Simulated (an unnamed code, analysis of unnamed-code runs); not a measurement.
## Formation energy and levels of the vacancy V_N in AlN (F-43m)

Aim: at which Fermi levels does V_N in AlN (F-43m) change its charge? The model is a cell of 54 host atoms with 1 N taken out.

Method: place-levels on PBE runs: charge-transition levels and formation energies with image-charge correction and potential alignment at the atomic sites; PAW set soft_1, in the unnamed code.

### 1. Set-up

The cell holds 53 atoms: 27 Al and 26 N. Cell: a = 9.339 Å, b = 9.339 Å, c = 9.339 Å, α = 60.0°, β = 60.0°, γ = 60.0°. It derives from AlN (space group F-43m). Nearest the centre at fractional (0.417, 0.417, 0.417): Al28 at 1.91 Å, Al32 at 1.91 Å, Al44 at 1.91 Å, Al27 at 1.91 Å, N45 at 3.11 Å, N33 at 3.11 Å, N43 at 3.11 Å, N29 at 3.11 Å.

Coordinates:

```xyz
53
Lattice="0.0000 6.6037 6.6037 6.6037 0.0000 6.6037 6.6037 6.6037 0.0000" Properties=species:S:1:pos:R:3 pbc="T T T"
Al    0.0000    0.0000    0.0000
N     1.1006    1.1006    1.1006
Al    2.2012    2.2012    0.0000
N     3.3019    3.3019    1.1006
Al    4.4025    4.4025    0.0000
N     5.5031    5.5031    1.1006
Al    2.2012    0.0000    2.2012
N     3.3019    1.1006    3.3019
Al    4.4025    2.2012    2.2012
N     5.5031    3.3019    3.3019
Al    6.6037    4.4025    2.2012
N     7.7044    5.5031    3.3019
Al    4.4025    0.0000    4.4025
N     5.5031    1.1006    5.5031
Al    6.6037    2.2012    4.4025
N     7.7044    3.3019    5.5031
Al    8.8050    4.4025    4.4025
N     9.9056    5.5031    5.5031
Al    0.0000    2.2012    2.2012
N     1.1006    3.3019    3.3019
Al    2.2012    4.4025    2.2012
N     3.3019    5.5031    3.3019
Al    4.4025    6.6037    2.2012
N     5.5031    7.7044    3.3019
Al    2.2012    2.2012    4.4025
N     3.3019    3.3019    5.5031
Al    4.4025    4.4025    4.4025
Al    6.6037    6.6037    4.4025
N     7.7044    7.7044    5.5031
Al    4.4025    2.2012    6.6037
N     5.5031    3.3019    7.7044
Al    6.6037    4.4025    6.6037
N     7.7044    5.5031    7.7044
Al    8.8050    6.6037    6.6037
N     9.9056    7.7044    7.7044
Al    0.0000    4.4025    4.4025
N     1.1006    5.5031    5.5031
Al    2.2012    6.6037    4.4025
N     3.3019    7.7044    5.5031
Al    4.4025    8.8050    4.4025
N     5.5031    9.9056    5.5031
Al    2.2012    4.4025    6.6037
N     3.3019    5.5031    7.7044
Al    4.4025    6.6037    6.6037
N     5.5031    7.7044    7.7044
Al    6.6037    8.8050    6.6037
N     7.7044    9.9056    7.7044
Al    4.4025    4.4025    8.8050
N     5.5031    5.5031    9.9056
Al    6.6037    6.6037    8.8050
N     7.7044    7.7044    9.9056
Al    8.8050    8.8050    8.8050
N     9.9056    9.9056    9.9056
```

Known beforehand: the electronic dielectric constant, 4.64, and the static one, 8.51, computed on the host (DFPT, PBEsol, on the r2SCAN cell), and a cell off the functional's own equilibrium shifts the ionic part.

The cell's shortest repeat is 9.3 Å.

### 2. What was run first

A transition level is the Fermi level at which two charge states cost the same, so each charge needs its own total energy, at its own relaxed structure.

Each atom starts 0.05 Å or so off its site in a random direction: a symmetric start keeps its symmetry, and would miss off-centre moves and Jahn–Teller distortions. Forces are taken at the zone centre alone. The cell holds 1 electron fewer than the neutral one, with a uniform background that keeps it neutral on the whole.

The sampling was tested on the host first: at the k-points planned (1x1x1 Gamma-centred) its energy lies 0.099 eV an atom from the dense-mesh value, so the final energies take a denser sampling.

One of the inputs; charge, spin and start change from state to state.

File qp1.relax_smeared/input.yaml:

```yaml
crystal:
  lattice:
    - [0.0, 2.20124979, 2.20124979]
    - [2.20124979, 0.0, 2.20124979]
    - [2.20124979, 2.20124979, 0.0]
  atoms:
    - { symbol: Al, position: [0.0, 0.0, 0.0] }
    - { symbol: "N", position: [0.25, 0.25, 0.25] }
  supercell: [3, 3, 3]
  defects: [{ vacancy: 27 }]
total_charge: 1
basis:
  ecutwfc: 420
  xc_grid: 2
hamiltonian:
  xc: pbe
  pseudopotentials: { kind: paw, paw: { folder: soft_1 } }
kpoints:
  mp_grid: { grid: [1, 1, 1] }
scf:
  occupations: { method: fermi_dirac, width: 0.01 }
  max_iter: 60
output:
  forces: true
  charged_corrections: { epsilon: 4.64, static_epsilon: 8.51 }
relax:
  f_tol: 0.01
  max_steps: 80
  random_displacement: { amplitude: 0.05, seed: 1736 }
checkpoint:
  write: "../qp1.relax_smeared.run"
  compress: false
  write_wavefunctions: true
  write_every: 100000
```

Launch:

```sh
dft run input.yaml --threads 4 --pin off --max-ram 7536MiB --backend cpu --events-out ev --progress --plain --runs-dir out
```

The relaxed structure is kept and the sampling changed to a 2×2×2 shifted mesh.

The run of this state that the levels use, under PBE:

File qp1.point/input.yaml:

```yaml
crystal:
  checkpoint: "../qp1.relax_smeared.run"
  host: checkpoint
total_charge: 1
basis:
  ecutwfc: 420
  xc_grid: 2
hamiltonian:
  xc: pbe
  pseudopotentials: { kind: paw, paw: { folder: soft_1 } }
kpoints:
  mp_grid: { grid: [2, 2, 2], shift: [0.5, 0.5, 0.5] }
scf:
  occupations: { method: fermi_dirac, width: 0.01 }
  max_iter: 60
output:
  forces: true
  eigenvalues: true
  charged_corrections:
    epsilon: 4.64
    static_epsilon: 8.51
    defect_position: [0.416667, 0.416667, 0.416667]
  eigenstates: { localisation: true }
  populations: true
  band_densities: [{ bands: [v1, v1] }, { bands: [c1, c1] }]
  write_density: true
  write_potential: true
  volumetric_format: npy
checkpoint:
  read: "../qp1.relax_smeared.run"
  write: "../qp1.point.run"
  compress: false
  write_wavefunctions: false
  write_every: 100000
```

Relaxations under PBE at the zone centre alone; times on 4 threads of Arm Neoverse V1, shared host:

| charge | moment (μB) | occupations | outcome | steps | largest displacement against the far atoms (Å) | time |
| --- | --- | --- | --- | --- | --- | --- |
| 0 | 1 | fermi-dirac | converged | 8 | 0.09 | 41 s |
| +1 | 0 | fermi-dirac | converged | 6 | 0.07 | 12 s |
| +2 | 1 | fermi-dirac | converged | 8 | 0.07 | 49 s |

Single points under PBE at a 2×2×2 shifted mesh; times on 4 threads of Arm Neoverse V1, shared host:

| charge | moment (μB) | occupations | outcome | time |
| --- | --- | --- | --- | --- |
| 0 | 1 | fermi-dirac | converged | 66 s |
| +1 | 0 | fermi-dirac | converged | 28 s |
| +2 | 1 | fermi-dirac | converged | 65 s |

Distances (Å) from the ideal centre to the nearest atoms after relaxation with PBE:

| charge | moment (μB) | 1. | 2. | 3. | 4. | 5. | 6. |
| --- | --- | --- | --- | --- | --- | --- | --- |
| 0 | 1 | Al 1.90 | Al 1.91 | Al 1.91 | Al 1.91 | N 3.07 | N 3.07 |
| +1 | 0 | Al 1.97 | Al 1.97 | Al 1.98 | Al 1.98 | N 3.10 | N 3.10 |
| +2 | 1 | Al 1.96 | Al 1.96 | Al 1.96 | Al 1.98 | N 3.10 | N 3.10 |

### 3. place-levels, PBE

A charged cell interacts with its images and the background, and its potential has another zero than the host's. place-levels removes the first by a point-charge model, screened by the static dielectric constant since the ions have relaxed around the charge, and the second by comparing potentials at atoms far from the defect.

The host is a run of the defect-free crystal in the same cutoffs, grids and k-points, so that basis and sampling errors cancel in part in the differences. Its band edges come from a run of the primitive cell that searches the zone for them. Chemical potentials are energies per atom of N (N2 molecule), run with the same functional and cutoff.

File levels.point.yaml:

```yaml
host:
  run: host.point.run
  levels_from: { run: edges.point.run }
states: [q0_M1.point.run, qp1.point.run, qp2_M1.point.run]
geometry_from:
  q0_M1.point.run: q0_M1.relax_smeared.run
  qp1.point.run: qp1.relax_smeared.run
  qp2_M1.point.run: qp2_M1.relax_smeared.run
chemical_potentials:
  "N":
    energy: -384.01636
    dataset: "<sha256 of the dataset>"
epsilon: 4.64
static_epsilon: 8.51
vertical:
  - { from: qp1.point.run, to: qp1.point_neutral.run }
  - { from: qp2_M1.point.run, to: qp2_M1.point_neutral.run }
```

Launch:

```sh
dft place-levels levels.point.yaml -- --threads 4 --pin off --max-ram 7536MiB
```

Numbers of over 12 decimals in the logs are rounded to 6 here.

The log of the run:

```text
[... repeated set-up lines and file paths are left out, and long positions are rounded to six places ...]
(+2/+1) 0.000 eV above the valence edge (-0.491 eV without the band-filling correction), 3.311 eV under the conduction edge
(+1/0) 3.261 eV above the valence edge, 0.051 eV under the conduction edge
formation energy of charge +2: +2.300 eV with the Fermi level at the valence edge
formation energy of charge +1: +2.300 eV with the Fermi level at the valence edge
formation energy of charge 0: +5.561 eV with the Fermi level at the valence edge
vertical +1 to 0: no energy, since no alignment is typed
  the change from vertical[0].from (qp1.point.run) to vertical[0].to (qp1.point_neutral.run): by its potential at epsilon 4.64 it stands at 0.409 0.409 0.408, with an rms radius of about 3.5 Å (2.0 2.0 2.0 Å across the planes of the cell's vectors); [...]
vertical +2 to 0: no energy, since no alignment is typed
  the change from vertical[1].from (qp2_M1.point.run) to vertical[1].to (qp2_M1.point_neutral.run): by its potential at epsilon 4.64 it stands at 0.415 0.415 0.412, with an rms radius of about 3.0 Å (1.7 1.7 1.7 Å across the planes of the cell's vectors); [...]
  edges by pbe of host.levels_from (edges.point.run), its mesh sampled to repeats of 34.24 Å (the valence edge +0.036 eV and the conduction edge -0.398 eV from those of the host's own run), gap 3.311 eV; the host is sampled to repeats of 18.68 Å
  the defect's cells are sampled to repeats of 18.68 Å, like sampling
  charge +2: -24580.4827 eV with its correction of +0.792 eV, at epsilon 8.51, aligned at sites: -0.1914 eV, mean over 19 atomic sites at or beyond 4.67 Å from the defect at [0.4167, 0.4167, 0.4167], with +0.000000 for the charge's moments and without [...]
  states[2] (qp2_M1.point.run): levels filled in part (TS 0.002 eV): its energy is of no whole electron's
  charge +1: -24574.2551 eV with its correction of +0.116 eV, at epsilon 8.51, aligned at sites: -0.1780 eV, mean over 19 atomic sites at or beyond 4.67 Å from the defect at [0.4167, 0.4167, 0.4167], with +0.000000 for the charge's moments and without [...]
  charge 0: +0.000 eV for its dipole among its images, +0.000 omitted
  of states[2] (qp2_M1.point.run): it parts from the run at its places by a charge that spreads by about 1.7 Å along one vector (1.3 Å or more is wide), by its potential at epsilon 4.64, taken for that of held ions (one typed too small widens it), where the [...]
  of states[1] (qp1.point.run): it parts from the run at its places by a charge that spreads by about 2 Å along one vector (1.3 Å or more is wide), by its potential at epsilon 4.64, taken for that of held ions (one typed too small widens it), where the cell [...]
  of states[0] (q0_M1.point.run): its alignment with the host at atomic sites is doubtful: the mean over the far sites moves by -0.0523 eV from their farther parts to their nearer, more than 0.05 eV. [...]
  of vertical[0].from (qp1.point.run): it parts from the run at its places by a charge that spreads by about 2 Å along one vector (1.3 Å or more is wide), by its potential at epsilon 4.64, taken for that of held ions (one typed too small widens it), where the [...]
  vertical[0].to (qp1.point_neutral.run): levels filled in part (TS 0.005 eV): its energy is of no whole electron's
  of vertical[0].to (qp1.point_neutral.run): its moments are held at its close (magnetization.spin_locking), by a field of 0.046 eV a Bohr magneton, and its energy and levels are of the state that this holds: a run that lets them go can end lower
  vertical[1].from (qp2_M1.point.run): levels filled in part (TS 0.002 eV): its energy is of no whole electron's
  of vertical[1].from (qp2_M1.point.run): it parts from the run at its places by a charge that spreads by about 1.7 Å along one vector (1.3 Å or more is wide), by its potential at epsilon 4.64, taken for that of held ions (one typed too small widens it), [...]
  vertical[1].to (qp2_M1.point_neutral.run): levels filled in part (TS 0.005 eV): its energy is of no whole electron's
  of vertical[1].to (qp2_M1.point_neutral.run): its moments are held at its close (magnetization.spin_locking), by a field of 0.036 eV a Bohr magneton, and its energy and levels are of the state that this holds: a run that lets them go can end lower
```

Run time: 0.37 s. Hardware: 4 threads of Arm Neoverse V1, shared host.

Levels between the charges placed, in eV above the valence top:

|  | gap (eV) | (+2/+1) | (+1/0) |
| --- | --- | --- | --- |
| PBE | 3.31 | 0.00 | 3.26 |

Corrections by state:

| charge | moment (μB) | image terms and alignment (eV) | band filling (eV) | ε used | over the lowest of its charge, as the program ranks them, band filling apart (eV) |
| --- | --- | --- | --- | --- | --- |
| +2 | 1.0 | 0.792 | -0.491 | 8.51 | 0.000 |
| +1 | 0.0 | 0.116 | - | 8.51 | 0.000 |
| 0 | 1.0 | 0.000 | - | - | 0.000 |

The charged structures listed were also run neutral, and place-levels reads from each pair, by the potential or the spins, how wide the charge is by which they differ; that can be the carrier of either run.

| charge | rms radius (Å) | spread where it is widest against the cell (Å) | wide from (Å) | reading |
| --- | --- | --- | --- | --- |
| +2 | 3.0 | 1.72 | 1.32 | wide |
| +1 | 3.5 | 2.03 | 1.32 | wide |

The neutral runs of these pairs need not share the spin of the lowest neutral state, and very wide values only mean spread over the cell.

From the program's caveats on the states, each cut to its opening words:

- charge +2 (1 μB): it parts from the run at its places by a charge that spreads by about 1.7 Å along one vector (1.3 Å or more is wide), by its potential at epsilon 4.64, taken [...]
- charge +2 (1 μB): a band-filling correction moves a carrier to the host's band edge, which changes its energy by -0.491 eV
- charge +2 (1 μB): its alignment with the host at atomic sites is doubtful: the mean over the far sites moves by -0.2644 eV from their farther parts to their nearer, more than [...]
- charge +2 (1 μB): the host's ions (past the first shell or, of a walk that freed a part, those that it held) aren't shown at rest: they stand up to 0.016 Å off their sites, 0.13 [...]
- charge +1: it parts from the run at its places by a charge that spreads by about 2 Å along one vector (1.3 Å or more is wide), by its potential at epsilon 4.64, taken for [...]
- charge +1: its alignment with the host at atomic sites is doubtful: the mean over the far sites moves by -0.1347 eV from their farther parts to their nearer, more than [...]
- charge 0 (1 μB): its alignment with the host at atomic sites is doubtful: the mean over the far sites moves by -0.0523 eV from their farther parts to their nearer, more than [...]

The host's formation energy from the elements is -1.346 eV per atom; it sets how far the chemical potentials can move.

Limit set by the element alone; other compounds of these elements are not counted. Chemical potentials from the elements' reference states: Al 0.00 eV, N -2.69 eV. Formation energies (Al-rich), with the Fermi level at the valence top and at the conduction bottom (gap 3.31 eV):

| charge | at valence top (eV) | at conduction bottom (eV) | correction included (eV) |
| --- | --- | --- | --- |
| +2 | -0.39 | 6.23 | 0.30 |
| +1 | -0.39 | 2.92 | 0.12 |
| 0 | 2.87 | 2.87 | 0.00 |

Fermi level (eV), lowest formation energy (eV) and a bar from the least value:
```
     0.00      -0.39 
     0.30      -0.09 ###
     0.60       0.21 ######
     0.90       0.51 ########
     1.20       0.81 ###########
     1.50       1.11 ##############
     1.81       1.42 #################
     2.11       1.72 ###################
     2.41       2.02 ######################
     2.71       2.32 #########################
     3.01       2.62 ############################
     3.31       2.87 ##############################
```

Limit set by the element alone; other compounds of these elements are not counted. Chemical potentials from the elements' reference states: N 0.00 eV, Al -2.69 eV. Formation energies (N-rich), with the Fermi level at the valence top and at the conduction bottom (gap 3.31 eV):

| charge | at valence top (eV) | at conduction bottom (eV) | correction included (eV) |
| --- | --- | --- | --- |
| +2 | 2.30 | 8.92 | 0.30 |
| +1 | 2.30 | 5.61 | 0.12 |
| 0 | 5.56 | 5.56 | 0.00 |

Fermi level (eV), lowest formation energy (eV) and a bar from the least value:
```
     0.00       2.30 
     0.30       2.60 ###
     0.60       2.90 ######
     0.90       3.20 ########
     1.20       3.50 ###########
     1.50       3.80 ##############
     1.81       4.11 #################
     2.11       4.41 ###################
     2.41       4.71 ######################
     2.71       5.01 #########################
     3.01       5.31 ############################
     3.31       5.56 ##############################
```

### 4. A changed set-up

The levels are placed again with one choice changed, to see how much they rest on it.

levels.try0.yaml is levels.point.yaml with these lines changed:

```diff
-static_epsilon: 8.51
+static_epsilon: 4.64
```

Launch:

```sh
dft place-levels levels.try0.yaml -- --threads 4 --pin off --max-ram 7536MiB
```

The log of the run:

```text
[...]
(+1/0) 3.097 eV above the valence edge, 0.214 eV under the conduction edge
formation energy of charge +2: +2.463 eV with the Fermi level at the valence edge
formation energy of charge +1: +2.463 eV with the Fermi level at the valence edge
formation energy of charge 0: +5.561 eV with the Fermi level at the valence edge
vertical +1 to 0: no energy, since no alignment is typed
vertical +2 to 0: no energy, since no alignment is typed
[...]
[... the lines on each state left out ...]
```

Elapsed: 0.35 s, on 4 threads of Arm Neoverse V1, shared host.

The change: the electronic dielectric constant for relaxed ions.

Levels in eV above the valence top; the changed ones are not the defect's:

|  | gap (eV) | (+2/+1) | (+1/0) |
| --- | --- | --- | --- |
| changed | 3.31 | 0.00 | 3.10 |
| as set up | 3.31 | 0.00 | 3.26 |

The largest shift is 0.16 eV, band-filling terms included.

### 5. Outcome

```yaml
gap_of_the_host: 3.31 eV (PBE)
level_plus_2_plus_1: 0.00 eV above the valence top (-0.49 eV above the valence top without the band-filling term)
level_plus_1_over_0: 3.26 eV above the valence top
lowest_of_the_charges_placed_just_above_the_valence_top_0p02_ev: +1
lowest_of_the_charges_placed_just_below_the_conduction_bottom_0p02_ev: 0
lowest_formation_energy_at_mid_gap_of_the_charges_run_al_rich: 1.26 eV
lowest_formation_energy_at_mid_gap_of_the_charges_run_n_rich: 3.96 eV
```

What this shows: Of the charges placed (0, +1 and +2), the lowest changes at 3.26 eV (+1/0) above the valence top, in a gap of 3.31 eV. (+1/0) lies nearer to a band edge than the share of the finite-size correction in it (0.12 eV), and that correction holds for a localised charge alone. (+1/0) lies 0.05 eV from a band edge, less than the doubt on such levels. Charges below 0 were not placed, so these runs say nothing of levels that involve them. States placed: +2 at 1 μB; +1 at 0 μB; 0 at 1 μB. Other spin states or structures, where not listed, weren't placed. The program finds carriers beyond a band edge of the host and adds a band-filling term at charge +2 (-0.49 eV); steps to such a charge show no bound level, and a defect level inside a band would be read the same way. The program doubts the alignment of potentials for at least one state, a sign that the cell is small. What this leaves open: PBE makes the gap too small and tends to spread out bound carriers; where a gas molecule sets a chemical potential or the host's formation energy, its binding is uncorrected; force components of up to 0.81 eV/Å remain in a run at the final settings.

[Logs are printed without paths, hosts, clocks, repeated set-up lines and the standing remarks that a program may print on its own settings, such as how far it seeks lower states.]

[Hosts, paths, dates, database ids (printed as entryN), source tags and the programs' standing remarks are cut or masked in the printed files.]

[Where a table of states has a column of steps, it counts the stored structures, which are thinned; the runs took as many ionic steps or more.]

[A defect's name tells the site on which it was built; relaxed atoms can leave that site.]

[For some hosts the program warned that the k-mesh of the response run may be too coarse for force constants and the static dielectric constant; such warnings are not shown here.]
